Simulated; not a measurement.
# Screening in Cs2SnBr6 (Fm-3m), part 2 of 2

How strongly does Cs2SnBr6 (Fm-3m) screen? Routes: perturbation theory, a sum over states and the RPA step of G0W0.

Linear response on LDA, plane waves, PAW. Known limits of the many-body steps: not at the basis limit; no spin-orbit coupling; coarse k mesh.

So far. Step 2 (Response to a homogeneous field): One over ε∞ averages 0.28, near the quarter of exact exchange in PBE0. Step 3 (Independent-particle spectrum): The sum gives ε∞ = 4.19 without local fields.

**3. Independent-particle spectrum (continued)**

Level of this step: independent-particle optics on LDA, plane waves, PAW.

Independent particles, no local fields, Gaussian width 0.2 eV. Table of ε₁, xx=yy=zz by photon energy:

```
photon energy (eV)  ε₁, xx=yy=zz
                 0          4.18
                 1          4.34
                 2          4.80
                 3          3.61
                 4          5.11
                 5          7.26
                 6          4.76
                 7          2.70
                 8         0.801
                 9          1.07
                10          1.39
                11        0.0352
                12         0.740
                13         0.646
                14        -0.432
                15        -0.844
                16        -0.288
                17        -0.229
                18       -0.0685
                19        0.0369
                20         0.126
                21         0.242
                22         0.347
                23         0.332
                24         0.375
                25         0.498
```

**4. RPA screening from the G0W0 run**

Now the one-shot GW correction: screening in the RPA, then the self-energy of the levels asked for.

This step: G0W0 on LDA, plane waves, PAW.

input.yaml

```yaml
crystal:
  lattice:
    - [0.0, 5.4931416073, 5.4931416073]
    - [5.4931416073, 0.0, 5.4931416073]
    - [5.4931416073, 5.4931416073, 0.0]
  atoms:
    - { symbol: Cs, position: [0.75, 0.75, 0.75] }
    - { symbol: Cs, position: [0.25, 0.25, 0.25] }
    - { symbol: Sn, position: [0.0, 0.0, 0.0] }
    - { symbol: Br, position: [0.23935161, 0.23935161, 0.76064839] }
    - { symbol: Br, position: [0.76064839, 0.76064839, 0.23935161] }
    - { symbol: Br, position: [0.76064839, 0.23935161, 0.23935161] }
    - { symbol: Br, position: [0.23935161, 0.76064839, 0.23935161] }
    - { symbol: Br, position: [0.23935161, 0.76064839, 0.76064839] }
    - { symbol: Br, position: [0.76064839, 0.23935161, 0.76064839] }
kpoints:
  mp_grid: { grid: [2, 2, 2] }
hamiltonian:
  xc: lda
scf:
  occupations: { method: fixed }
gw:
  n_empty_bands: 989
  ecut_chi: 120.0
  qp_bands: [v3, c3]
  qp_kpoints: band_edges
  screening: { model: contour_deformation }
```

Run with:

```sh
> dft run input.yaml --threads 3 --pin off --max-ram 92160MiB --backend cuda --events-out ev --progress --plain --runs-dir out --devices 1 --max-vram 13GiB  # rebuilt from the run's record
```

Numbers of over 12 decimals in the logs are rounded to 6 here.

Log:

```text
GPUs: using 1 of 1 available (devices: 1).
[...]
GPU FFT provider: cuFFT
GPU libraries: cuBLAS 13.8.2, cuFFT 12.4.0, cuSOLVER 12.3.4
Crystal: 9 atoms, lattice volume = 331.507 Å³
Basis set: ecut = 420 eV, 6423 PW (Γ)
Bands: 46, of which v1, the nominal top of the filled ones, is band 37 counted from 1 (36 counted from 0)
Symmetry: 48 space group operations
[...]
k-points: 3 of 8
[...]
1    36      1.9979   -19.7646     2.4402   -16.2876  0.7470     0.8972     0.9611  root
[...]
2    37      2.2168   -19.9511     2.5194   -16.3565  0.7494     1.0689     1.1416  root
     2    38      4.5825   -12.8579    -3.2320   -17.0322  0.7728     5.5608     5.5247  root
     2    39      8.0541    -8.5115    -4.2455   -13.7607  0.7764     9.1118     9.0578  root
     2    40      8.0541    -8.5115    -4.2455   -13.7607  0.7764     9.1118     9.0578  root
[key lines of the parts left out:]
SCF converged after 7 iterations
Free energy (F): -33063.386157 eV
Fermi energy:    2.238090 eV
```

Wall time 11 s (1 × NVIDIA H100 80GB HBM3 (shared by 6 runs) with 3 threads of AMD EPYC 7R13 (Zen 3), shared host); peak memory 2.1 GiB; 15 s of CPU time.

This step gave:

| Item | Value |
| --- | --- |
| bands summed | 1026 |
| RPA ε∞ on this mesh (eigenvalues) | 3.840, 3.840, 3.840 |
| plane waves in the screening matrix | 965 |
| G0W0 gap on the mesh | 3.132 eV |
| k of the valence top | 0, 0, 0 |
| k of the conduction bottom | 0, 0, 0 |
| starting gap on the mesh | 1.230 eV |
| least direct G0W0 gap on the computed points | 3.132 eV |

The gap on the mesh goes from 1.23 eV to 3.13 eV, a correction of +1.90 eV. Between the two edge states, bare exchange in place of the xc potential would open the gap by 7.39 eV, and correlation takes back 5.49 eV.

Mean over the mesh in bins of 0.25 1/Å. Table of static inverse dielectric function, diagonal by length of q+G:

```
length of q+G (Å⁻¹)  static inverse dielectric function, diagonal
               0.53                                         0.371
               0.81                                         0.419
               0.96                                         0.464
               1.25                                         0.532
               1.48                                         0.602
               1.73                                         0.654
               1.98                                         0.712
               2.24                                         0.761
               2.54                                         0.807
               2.79                                         0.837
               3.00                                         0.857
               3.27                                         0.881
               3.50                                         0.898
               3.75                                         0.915
               4.01                                         0.930
               4.24                                         0.941
               4.51                                         0.953
               4.74                                         0.962
               4.98                                         0.969
               5.24                                         0.976
               5.47                                         0.981
```

**5. The values together**

Times are wall times on 1 × NVIDIA H100 80GB HBM3 (shared by 6 runs) with 3 threads of AMD EPYC 7R13 (Zen 3), shared host, good to a factor of about two.

```
                                          method                           mesh  ε∞, low  middle  high  mean  time
perturbation theory (local fields and xc kernel)  4×4×4 (response on 64 points)     3.52    3.52  3.52  3.52  34 s
               sum over states (no local fields)                          4×4×4     4.19    4.19  4.19  4.19  35 s
           RPA with local fields, on the GW mesh                          2×2×2     3.84    3.84  3.84  3.84  11 s
```

**6. Summary of results**

```
perturbation theory (local fields and xc kernel) : 3.52, 3.52, 3.52
sum over states (no local fields)                : 4.19, 4.19, 4.19
RPA with local fields, on the GW mesh            : 3.84, 3.84, 3.84
```

What this shows: Mean Born effective charge: Cs1 1.35, Sn3 3.36, Br4 -1.01 e. Distinct peaks of the ε₂, xx=yy=zz stand at 2.6, 5.2, 7.4, 10.4 and 13.2 eV; the one at 7.4 eV is strongest. The most distinct maxima of the loss function, xx=yy=zz lie at 20.3 and 23.0 eV, the highest at 20.3 eV. The sum without local fields gives 4.19 in the mean against 3.52 by perturbation theory; local fields lower ε∞ and the xc kernel gives part of it back, though the sum also carries the error of its own mesh. The RPA values on the 2×2×2 mesh average 1.09 times those of perturbation theory (means 3.84 and 3.52). Without the xc kernel RPA should lie a little lower; it lies higher here. Perturbation theory sums its response on a denser mesh of its own, so the coarser sum of the GW run is the likely cause. LDA usually puts the gap too low, which tends to raise ε∞. Ions are clamped, so the lattice part of the static constant is not in these numbers.

[Paths, hosts, dates, memory and timing lines, banners, echoed tables and standing remarks are left out of the program output.]

[Logs are printed without paths, hosts, clocks, repeated set-up lines and the standing remarks that a program may print on its own settings, such as how far it seeks lower states.]

[Runs of the session that timed out or met a known fault of the program may be left out.]

[Cells called generated may have been cut or substituted from an entry of the Crystallography Open Database or the Materials Project.]

[Hosts, paths, dates, database ids (printed as entryN), source tags and the programs' standing remarks are cut or masked in the printed files.]
